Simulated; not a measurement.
# BN (F-43m): H_i (antibonding, by N), q = 0

Aim: the structure, spin and electronic states of H_i (antibonding, by N) in BN (F-43m) with charge 0. The model is a cell of 128 host atoms with 1 H put in.

Method: plane-wave PAW DFT, r2SCAN; relaxation and single points of a defect supercell.

**1. Set-up**

The cell holds 129 atoms: 64 B, 64 N and 1 H. Cell: a = 10.210 Å, b = 10.210 Å, c = 10.210 Å, α = 60.0°, β = 60.0°, γ = 60.0°. It derives from BN (space group F-43m). Nearest the centre at fractional (0.354, 0.604, 0.604): H129 at 0.00 Å, N54 at 1.03 Å, B61 at 1.56 Å, B55 at 1.56 Å, B85 at 1.56 Å, N62 at 1.81 Å, N86 at 1.81 Å, N56 at 1.81 Å.

Known beforehand: the electronic dielectric constant, 4.61, and the static one, 6.79, computed on the host (DFPT, PBEsol, on the LDA cell), and a cell off the functional's own equilibrium shifts the ionic part.

The cell's shortest repeat is 10.2 Å.

Spin is on, and the cell's moment is fixed at 1 μB.

**2. Relaxing the atoms, r2SCAN**

Random displacements of about 0.05 Å break the site symmetry at the start, so that the relaxation can reach a distorted minimum if there is one. Forces are taken at the zone centre alone. The electron count is odd, so at least one spin is unpaired; this run locks the moment at 1 μB.

q0_M1.relax/input.yaml

```yaml
crystal:
  lattice:
    - [0.0, 1.8048652, 1.8048652]
    - [1.8048652, 0.0, 1.8048652]
    - [1.8048652, 1.8048652, 0.0]
  atoms:
    - { symbol: B, position: [0.0, 0.0, 0.0] }
    - { symbol: "N", position: [0.25, 0.25, 0.25] }
  supercell: [4, 4, 4]
  defects:
    - { interstitial: { symbol: H, position: [0.35373, 0.60373, 0.60373] } }
basis:
  ecutwfc: 500
  xc_grid: 2
hamiltonian:
  xc: r2scan
kpoints:
  mp_grid: { grid: [1, 1, 1] }
magnetization:
  spin_polarized: true
  initial_magnetization: 1
  spin_locking: { lock_magnetization: hard }
scf:
  occupations: { method: fixed }
  max_iter: 80
output:
  forces: true
  charged_corrections: { epsilon: 4.61, static_epsilon: 6.79 }
relax:
  f_tol: 0.02
  max_steps: 80
  random_displacement: { amplitude: 0.05, seed: 7460 }
checkpoint:
  write: "../q0_M1.relax.run"
  compress: false
  write_wavefunctions: true
  write_every: 100000
```

The run is started by

```sh
$ dft run input.yaml --threads 10 --pin off --max-ram 37683MiB --backend cuda --events-out ev --progress --plain --runs-dir out
```

Numbers of over 12 decimals in the logs are rounded to 6 here.

Log:

```text
[... repeated set-up lines and file paths are left out, and long positions are rounded to six places ...]
Warning: This run holds its total moment fixed (magnetization.spin_locking.lock_magnetization: hard) and mixes its density by anderson or broyden (scf.mixing.algorithm, typed or taken by auto). [...]
Engine: dft, x86_64-unknown-linux-gnu
Pseudopotentials: kind: paw
Pseudopotential: B, paw, valence charge 3, recommended cutoff 500 eV (meta_gga), B.paw
Pseudopotential: N, paw, valence charge 5, recommended cutoff 500 eV (meta_gga), N.paw
Pseudopotential: H, paw, valence charge 1, recommended cutoff 500 eV (meta_gga), H.paw
Functional definition: r2SCAN
  parameter k0 = 0.174
  parameter k1 = 0.065
  parameter a1 = 4.9479
  exchange = r2scan_x(k0 = k0, k1 = k1, a1 = a1)
  correlation = r2scan_c
device memory: the entry about to start is reckoned to put 5.1 GiB on a device that reports 78.6 GiB free
GPU FFT provider: cuFFT
GPU libraries: cuBLAS 13.8.2, cuFFT 12.4.0, cuSOLVER 12.3.4
Crystal: 129 atoms, lattice volume = 752.565 Å³
Basis set: ecut = 500 eV, 19195 PW (Γ), exchange–correlation on 150×150×150 points (8 copies of the dense FFT grid, shifted against one another)
Bands: 386, of which v1, the nominal top of the filled ones, is band 257 counted from 1 (256 counted from 0)
Symmetry: 1 space group operations
k-points: 1
Non-local potential: B, projectors of the file, l = 0: 2, l = 1: 2, l = 2: 1
Non-local potential: N, projectors of the file, l = 0: 2, l = 1: 2, l = 2: 1
Non-local potential: H, projectors of the file, l = 0: 2, l = 1: 1
PAW form: soft (Blöchl's): semilocal exchange-correlation on the pseudo side does not see the compensation charge
PAW frozen core: B, regenerated for the run's functional (the file was generated under x = pbe(κ = 0.804, μ = 0.219515), c = pbe(β = 0.066725))
PAW frozen core: N, regenerated for the run's functional (the file was generated under x = pbe(κ = 0.804, μ = 0.219515), c = pbe(β = 0.066725))
PAW one-centre angular grid: B, 302 points (default); XC on 160 Gauss nodes
PAW one-centre angular grid: N, 302 points (default); XC on 160 Gauss nodes
PAW one-centre angular grid: H, 302 points (default); XC on 160 Gauss nodes
Initial density: superposition of atomic densities (chi_scale 0.1, normalization cell, long waves kept (reshape's long-wave potential 0.04 eV rms))
Starting moments: Σ|m| = 1 μB on 129 of 129 sites
Initial wavefunctions: pseudopotential atomic-orbital guess
GPU buffer pool allocated for 421875 grid points (all kernels)
GPU transforms: local potential and band sums: pruned to the plane-wave sphere, on 75×75×75
Functional: x = r2scan, c = r2scan; τ floored in thin density (d = 2e-4 eV/Å³)
SCF iter   1: F=—  HF=-34833.579853 eV  |F-HF|=—  |Δ(HF+E_count)|=         —  Δρ=7.48e-2 (↑7.39e-2 ↓7.48e-2)  dr2=1.36e2  dr2_τ=8.48e0  dr2_m=8.24e-3  M=1.000 μB ∫|m|=1.002 μB  β_m=1.20  ethr=3.10e-3  ⟨swp⟩=4.0  Hψ=2608  notcnv=0  defer=254
preconditioner: auto → Resta (q_TF=auto, 2.559 Å⁻¹)  ε∞=3.5  [insulator: Δε(μ)=0.143 eV  Ē_g=19.400 eV  n_scr=180 (ndim 8)  ℏωp=30.7 eV  f_vac=0.000  ε∞_Penn≈3.5]
spin=Collinear: Resta preconditioning applied to the charge; magnetization (m = ρ↑ − ρ↓) channel mixes plain (no charge-response kernel on spin).
SCF iter   2: F=—  HF=-34816.502652 eV  |F-HF|=—  |Δ(HF+E_count)|=    1.71e1  Δρ=4.73e-2 (↑4.73e-2 ↓4.73e-2)  dr2=5.17e1  dr2_τ=4.92e-1  dr2_m=1.55e-4  M=1.000 μB ∫|m|=1.133 μB  β_m=1.20  ethr=3.10e-3  ⟨swp⟩=2.0  Hψ=1302  notcnv=0  defer=254  κ⁻¹=1.0e0(r=1)
SCF iter   3: F=—  HF=-34813.646236 eV  |F-HF|=—  |Δ(HF+E_count)|=    2.86e0  Δρ=2.34e-2 (↑2.34e-2 ↓2.34e-2)  dr2=1.01e1  dr2_τ=8.78e-2  dr2_m=8.83e-5  M=1.000 μB ∫|m|=1.183 μB  β_m=1.20  ethr=3.10e-3  ⟨swp⟩=2.0  Hψ=1156  notcnv=0  defer=254  κ⁻¹=1.0e-1(r=2)
SCF iter   4: F=—  HF=-34814.239551 eV  |F-HF|=—  |Δ(HF+E_count)|=   5.93e-1  Δρ=1.30e-2 (↑1.30e-2 ↓1.29e-2)  dr2=2.85e0  dr2_τ=2.88e-2  dr2_m=9.88e-5  M=1.000 μB ∫|m|=1.216 μB  β_m=1.20  ethr=1.96e-3  ⟨swp⟩=2.0  Hψ=664  notcnv=0  defer=254  κ⁻¹=1.4e-2(r=3)
SCF iter   5: F=—  HF=-34814.270558 eV  |F-HF|=—  |Δ(HF+E_count)|=   3.10e-2  Δρ=1.89e-3 (↑1.74e-3 ↓1.89e-3)  dr2=3.14e-2  dr2_τ=2.30e-3  dr2_m=4.35e-4  M=1.000 μB ∫|m|=1.227 μB  β_m=1.20  ethr=5.56e-4  ⟨swp⟩=2.5  Hψ=922  notcnv=0  defer=254  κ⁻¹=7.2e-5(r=4)
SCF iter   6: F=—  HF=-34814.286051 eV  |F-HF|=—  |Δ(HF+E_count)|=   1.55e-2  Δρ=1.13e-3 (↑1.13e-3 ↓1.05e-3)  dr2=1.13e-2  dr2_τ=4.45e-4  dr2_m=8.80e-5  M=1.000 μB ∫|m|=1.180 μB  β_m=1.20  ethr=6.13e-6  ⟨swp⟩=2.5  Hψ=1034  notcnv=0  defer=255  κ⁻¹=5.8e-5(r=5)
SCF iter   7: F=—  HF=-34814.294499 eV  |F-HF|=—  |Δ(HF+E_count)|=   8.45e-3  Δρ=2.71e-4 (↑2.46e-4 ↓2.71e-4)  dr2=6.98e-4  dr2_τ=2.64e-5  dr2_m=4.72e-5  M=1.000 μB ∫|m|=1.166 μB  β_m=1.20  ethr=2.20e-6  ⟨swp⟩=2.0  Hψ=978  notcnv=0  defer=255  κ⁻¹=1.6e-5(r=6)
SCF iter   8: F=—  HF=-34814.295826 eV  |F-HF|=—  |Δ(HF+E_count)|=   1.33e-3  Δρ=1.00e-4 (↑1.00e-4 ↓9.77e-5)  dr2=1.50e-4  dr2_τ=3.48e-6  dr2_m=1.53e-6  M=1.000 μB ∫|m|=1.176 μB  β_m=1.20  ethr=1.36e-7  ⟨swp⟩=2.0  Hψ=1279  notcnv=0  defer=254  κ⁻¹=2.4e-6(r=7)
SCF iter   9: F=—  HF=-34814.295876 eV  |F-HF|=—  |Δ(HF+E_count)|=   4.94e-5  Δρ=3.92e-5 (↑3.92e-5 ↓3.91e-5)  dr2=2.17e-5  dr2_τ=7.07e-7  dr2_m=1.17e-6  M=1.000 μB ∫|m|=1.181 μB  β_m=1.20  ethr=2.93e-8  ⟨swp⟩=2.0  Hψ=985  notcnv=0  defer=254  κ⁻¹=3.8e-7(r=8)
SCF iter  10: F=—  HF=-34814.295882 eV  |F-HF|=—  |Δ(HF+E_count)|=   6.26e-6  Δρ=1.86e-5 (↑1.86e-5 ↓1.84e-5)  dr2=4.27e-6  dr2_τ=1.74e-7  dr2_m=1.07e-7  M=1.000 μB ∫|m|=1.179 μB  β_m=1.20  ethr=1.95e-9  ⟨swp⟩=3.5  Hψ=1786  notcnv=0  κ⁻¹=1.1e-7(r=8)
SCF iter  11: F=-34814.295884 eV  HF=-34814.295883 eV  |F-HF|=3.24e-7  |Δ(HF+E_count)|=   1.06e-6  Δρ=8.04e-6 (↑7.02e-6 ↓8.04e-6)  dr2=6.87e-7  dr2_τ=3.96e-8  dr2_m=4.01e-8  M=1.000 μB ∫|m|=1.178 μB  ethr=8.32e-10  ⟨swp⟩=3.0  Hψ=1734  notcnv=0
SCF 1 converged in 11 iterations: F = -34814.295884 eV  dr2 = 6.87e-7
  greatest PAW one-centre occupation: 0.810 electrons in one spin orbital (limit 2), on the N atom at site 53 (counted from 0), in its partial waves of l = 0
relax step   1: F+E_penalty+E_count = -34814.29588358 eV  Δ(F+E_penalty+E_count) = +0.000e0 eV  max|allowed force component| = 5.097e0 eV/Å  Δτ_max = 0.0000 Å  (11 SCF iters, dr2 threshold 1.00e-5 eV, accepted)
[... the SCF cycles and remarks between the steps are left out from here to the last step ...]
relax step   2: F+E_penalty+E_count = -34819.29532492 eV  Δ(F+E_penalty+E_count) = -4.999e0 eV  max|allowed force component| = 2.503e0 eV/Å  Δτ_max = 0.0857 Å  (7 SCF iters, dr2 threshold 1.00e-4 eV, accepted)
[...]
relax step   7: F+E_penalty+E_count = -34822.46059923 eV  Δ(F+E_penalty+E_count) = -1.654e-1 eV  max|allowed force component| = 3.161e-1 eV/Å  Δτ_max = 0.2000 Å  (6 SCF iters, dr2 threshold 1.00e-4 eV, accepted)
relax step   8: F+E_penalty+E_count = -34822.49294275 eV  Δ(F+E_penalty+E_count) = -3.234e-2 eV  max|allowed force component| = 2.610e-1 eV/Å  Δτ_max = 0.1139 Å  (7 SCF iters, dr2 threshold 1.78e-5 eV, accepted)
relax step   9: F+E_penalty+E_count = -34822.49805654 eV  Δ(F+E_penalty+E_count) = -5.114e-3 eV  max|allowed force component| = 2.375e-1 eV/Å  Δτ_max = 0.0303 Å  (7 SCF iters, dr2 threshold 1.22e-5 eV, accepted)
relax step  10: F+E_penalty+E_count = -34822.50084108 eV  Δ(F+E_penalty+E_count) = -2.785e-3 eV  max|allowed force component| = 1.140e-1 eV/Å  Δτ_max = 0.0087 Å  (5 SCF iters, dr2 threshold 3.85e-5 eV, accepted)
relax step  11: F+E_penalty+E_count = -34822.50187444 eV  Δ(F+E_penalty+E_count) = -1.033e-3 eV  max|allowed force component| = 2.076e-2 eV/Å  Δτ_max = 0.0156 Å  (6 SCF iters, dr2 threshold 3.00e-6 eV, accepted)
SCF iter   1: F=—  HF=-34822.502569 eV  |F-HF|=—  |Δ(HF+E_count)|=         —  Δρ=5.53e-5 (↑5.53e-5 ↓3.52e-5)  dr2=3.34e-5  dr2_τ=4.39e-6  dr2_m=5.30e-6  M=1.000 μB ∫|m|=1.189 μB  β_m=1.20  ethr=1.95e-8  ⟨swp⟩=5.5  Hψ=1457  notcnv=0  defer=254
SCF iter   2: F=—  HF=-34822.501910 eV  |F-HF|=—  |Δ(HF+E_count)|=   6.59e-4  Δρ=3.15e-5 (↑3.15e-5 ↓2.61e-5)  dr2=2.10e-5  dr2_τ=1.01e-7  dr2_m=1.37e-7  M=1.000 μB ∫|m|=1.189 μB  β_m=1.20  ethr=6.51e-9  ⟨swp⟩=2.5  Hψ=1295  notcnv=0  defer=252  κ⁻¹=1.0e0(r=1)
SCF iter   3: F=—  HF=-34822.501907 eV  |F-HF|=—  |Δ(HF+E_count)|=   3.81e-6  Δρ=1.86e-5 (↑1.42e-5 ↓1.86e-5)  dr2=6.01e-6  dr2_τ=4.11e-8  dr2_m=7.87e-8  M=1.000 μB ∫|m|=1.189 μB  β_m=1.20  ethr=4.08e-9  ⟨swp⟩=2.5  Hψ=994  notcnv=0  defer=252  κ⁻¹=2.8e-1(r=2)
SCF iter   4: F=—  HF=-34822.501907 eV  |F-HF|=—  |Δ(HF+E_count)|=   9.01e-7  Δρ=5.18e-6 (↑5.18e-6 ↓4.85e-6)  dr2=4.07e-7  dr2_τ=7.32e-9  dr2_m=3.67e-8  M=1.000 μB ∫|m|=1.189 μB  β_m=1.20  ethr=1.17e-9  ⟨swp⟩=3.0  Hψ=1038  notcnv=0  defer=252  κ⁻¹=2.0e-2(r=3)
SCF iter   5: F=—  HF=-34822.501908 eV  |F-HF|=—  |Δ(HF+E_count)|=   1.21e-7  Δρ=3.17e-6 (↑3.11e-6 ↓3.17e-6)  dr2=1.69e-7  dr2_τ=1.64e-9  dr2_m=5.82e-10  M=1.000 μB ∫|m|=1.189 μB  β_m=1.20  ethr=1.95e-11  ⟨swp⟩=4.5  Hψ=2095  notcnv=0  κ⁻¹=4.6e-3(r=4)
SCF iter   6: F=-34822.501908 eV  HF=-34822.501908 eV  |F-HF|=8.40e-9  |Δ(HF+E_count)|=   2.46e-8  Δρ=1.19e-6 (↑1.17e-6 ↓1.19e-6)  dr2=1.72e-8  dr2_τ=2.62e-10  dr2_m=4.01e-10  M=1.000 μB ∫|m|=1.189 μB  ethr=1.95e-11  ⟨swp⟩=4.0  Hψ=1806  notcnv=0
SCF 12 converged in 6 iterations: F = -34822.501908 eV  dr2 = 1.72e-8
relax step  12: F+E_penalty+E_count = -34822.50190759 eV  Δ(F+E_penalty+E_count) = -3.315e-5 eV  max|allowed force component| = 1.911e-3 eV/Å  Δτ_max = 0.0010 Å  (6 SCF iters, accepted)
NSCF: frozen V_eff on 1 k-points
the band table was solved once a step of the walk had ended and its energy, with any forces and stress, was formed, with the checks that follow a solve (5581 applications of the Hamiltonian). They found nothing against the state; [...]
iter 1 solved again at ethr=3.36e-12 eV; its pass at ethr=3.10e-3 eV (dr2=1.72e-8 eV) is discarded
SCF iter   1: F=—  HF=-34822.501908 eV  |F-HF|=—  |Δ(HF+E_count)|=         —  Δρ=1.19e-6 (↑1.17e-6 ↓1.19e-6)  dr2=1.72e-8  dr2_τ=2.62e-10  dr2_m=4.01e-10  M=1.000 μB ∫|m|=1.189 μB  β_m=1.20  ethr=3.36e-12  ⟨swp⟩=2.0  Hψ=2655  notcnv=0
SCF iter   2: F=-34822.501908 eV  HF=-34822.501908 eV  |F-HF|=5.05e-9  |Δ(HF+E_count)|=   4.69e-9  Δρ=8.71e-7 (↑8.71e-7 ↓8.58e-7)  dr2=9.54e-9  dr2_τ=1.26e-10  dr2_m=2.69e-11  M=1.000 μB ∫|m|=1.189 μB  ethr=3.35e-12  ⟨swp⟩=3.0  Hψ=1295  notcnv=0
SCF 13 converged in 2 iterations: F = -34822.501908 eV  dr2 = 9.54e-9
NSCF: frozen V_eff on 1 k-points
the band table was solved once a step of the walk had ended and its energy, with any forces and stress, was formed, with the checks that follow a solve (3305 applications of the Hamiltonian). They found nothing against the state; [...]
SCF converged after 2 iterations
Stability not checked: this state was not tested for a lower state beside it, because the mixer in use, unlike msr1, does not test its closes by its own steps (another_mixer; see scf.mixing.algorithm and scf.lower_state_search)
Magnetization: 1.0000 μB (257.0000 up, 256.0000 down)
Absolute magnetization: 1.1922 μB (∫|ρ↑−ρ↓|, with the PAW one-centre terms)
Spin contamination: 0.0061 ħ² per cell (⟨S²⟩ above its minimum at these occupations)
Per-site moments (μB) at R_I (Å): [(0.000254714, 0.644440), (-5.210042932570868e-5, 0.643494), (0.00109138, 0.643490), [... 126 left out ...]
Free energy (F): -34822.501908 eV
Harris-Foulkes:  -34822.501908 eV  (|F-HF|=5.05e-9)
Internal energy: -34822.501908 eV  (E = F + TS)
E sigma→0 (E₀):  -34822.501908 eV
Fermi energy:    14.281328 (↑ 14.281328, ↓ 11.106351) eV
--- Per-component energies (eV) ---
  E_band       = 1451.370371
  E_kinetic    = 11971.834775
  E_local      = -11250.295462  (includes V_loc(G=0)·N_el)
  E_nonlocal   = 3576.943245
  E_hartree    = 3196.373683
  E_xc         = -5925.014279
  E_vxc        = -8200.881032  (∫ρ·V_xc dr)
  E_paw        = -13411.809564  (= ΣΔE_a)
  E_vpaw       = -1488.012307  (= ΣTr[D̂ρ^β])
  E_aug_tail   = 0.000624  (compensation charges beyond the density's cutoff)
  E_vtau       = 449.033409  (kinetic-family band-sum trace: ∫τ·v_τ [+ j·A + Jᵃ·Aᵃ] dr)
  E_ewald      = -22977.462505
  E_core_change = -3.072425  (= ΣΔE_core)
  E_smearing   = -0.000000  (= −TS)
  E_closure    = -0.000000  (closes the sum)
  Σ components = -34822.501908   (vs F -34822.501908, Δ=0.00e0)
--- Forces (eV/Å), atoms counted from 1 ---
  atom   1  B      0.00000772    -0.00018998    -0.00049067
  atom   2  N      0.00004967     0.00032988     0.00028887
  [... 51 atoms left out ...]
  atom  54  N     -0.00161385     0.00118321    -0.00127979
  atom  55  B      0.00094939     0.00040477    -0.00063094
  atom  56  N     -0.00067912    -0.00034065     0.00010400
  [... 4 atoms left out ...]
  atom  61  B     -0.00021842     0.00070091    -0.00047607
  atom  62  N     -0.00010595     0.00004479    -0.00001671
  [... 22 atoms left out ...]
  atom  85  B     -0.00062027     0.00040424     0.00046643
  atom  86  N      0.00000425    -0.00028529    -0.00043786
  atom  87  B      0.00018349     0.00010818     0.00000098
  [... 5 atoms left out ...]
  atom  93  B     -0.00009859    -0.00011788     0.00016902
  [... 35 atoms left out ...]
  atom 129  H      0.00192159    -0.00102346     0.00164125
  max |Σ_I F_I| component: 2.21e-3 eV/Å
--- Band table (eV) ---
  k-point 0 ↑: bands = ["-10.2807", "-8.9355", "-8.8278", "-8.7258", [... 378 left out ...] "25.0137", "25.0313", "25.0465", "25.0465"]
  k-point 0 ↓: bands = ["-10.2591", "-8.8650", "-8.7712", "-8.7185", [... 378 left out ...] "25.0198", "25.0413", "25.0506", "25.0507"]
--- Relaxed structure (12 steps of the walk, 12 accepted, 0 SCFs on fresh bases) ---
  F+E_penalty+E_count = -34822.50190759 eV   max|allowed force component| = 1.911e-3 eV/Å
  atoms:
    - { symbol: B, position: [0.000357, -5.387246656656487e-5, 0.000652] }
    - { symbol: N, position: [0.062841, 0.062415, 0.063113] }
    [... 51 atoms left out ...]
    - { symbol: N, position: [0.324472, 0.527432, 0.574851] }
    - { symbol: B, position: [0.252272, 0.490771, 0.755910] }
    - { symbol: N, position: [0.313015, 0.561842, 0.812017] }
    [... 4 atoms left out ...]
    - { symbol: B, position: [0.230202, 0.810261, 0.480569] }
    - { symbol: N, position: [0.312006, 0.819759, 0.562383] }
    [... 22 atoms left out ...]
    - { symbol: B, position: [0.505530, 0.490770, 0.502654] }
    - { symbol: N, position: [0.561638, 0.561841, 0.563394] }
    - { symbol: B, position: [0.500169, 0.499522, 0.750549] }
    [... 5 atoms left out ...]
    - { symbol: B, position: [0.499668, 0.750386, 0.500237] }
    [... 35 atoms left out ...]
    - { symbol: H, position: [0.283325, 0.650859, 0.533689] }
```

Elapsed: 19 s, on 1 × NVIDIA H100 80GB HBM3 with 10 threads of AMD EPYC 7R13 (Zen 3), shared host; peak memory 1.8 GiB; 68 s of CPU time.

Step by step:

| step | energy less that of the first step (eV) | largest force component (eV/Å) |
| --- | --- | --- |
| 1 | 0.0000 | 5.0969 |
| 2 | -4.9994 | 2.5028 |
| 3 | -6.5325 | 0.4974 |
| 4 | -6.9482 | 1.7556 |
| 5 | -7.4317 | 1.5317 |
| 6 | -7.9993 | 0.7481 |
| 7 | -8.1647 | 0.3161 |
| 8 | -8.1971 | 0.2610 |
| 9 | -8.2022 | 0.2375 |
| 10 | -8.2050 | 0.1140 |
| 11 | -8.2060 | 0.0208 |
| 12 | -8.2060 | 0.0019 |

The atoms that moved most (Å, from the sites as typed, ahead of the random displacement, the mean shift of all atoms taken out):

| atom | dx | dy | dz | length |
| --- | --- | --- | --- | --- |
| H129 | -0.169 | -1.013 | -0.169 | 1.041 |
| B61 | 0.291 | -0.282 | 0.291 | 0.499 |
| N54 | -0.168 | 0.177 | -0.168 | 0.296 |
| B85 | -0.051 | 0.060 | -0.028 | 0.084 |
| B55 | -0.028 | 0.060 | -0.051 | 0.084 |
| B53 | -0.051 | 0.037 | -0.051 | 0.081 |
| N62 | 0.048 | -0.003 | 0.048 | 0.068 |
| N60 | 0.012 | -0.039 | 0.048 | 0.063 |

The largest force component ends at 0.0019 eV/Å, within the tolerance of 0.02 eV/Å. The energy fell by 8.21 eV, counted from the randomly displaced start.

Neighbours of H129 at the end:

| atom | distance (Å) |
| --- | --- |
| N54 | 1.029 |
| B61 | 1.329 |
| B53 | 2.002 |
| B85 | 2.002 |
| B55 | 2.003 |
| N60 | 2.059 |
| N30 | 2.059 |
| N62 | 2.059 |

Among the bonds that opened: B61–N54 1.56 to 2.36 Å.

(Continued in part 2 of 2.)

[Logs are printed without paths, hosts, clocks, repeated set-up lines and the standing remarks that a program may print on its own settings, such as how far it seeks lower states.]

[Hosts, paths, dates, database ids (printed as entryN), source tags and the programs' standing remarks are cut or masked in the printed files.]

[A defect's name tells the site on which it was built; relaxed atoms can leave that site.]

[For some hosts the program warned that the k-mesh of the response run may be too coarse for force constants and the static dielectric constant; such warnings are not shown here.]
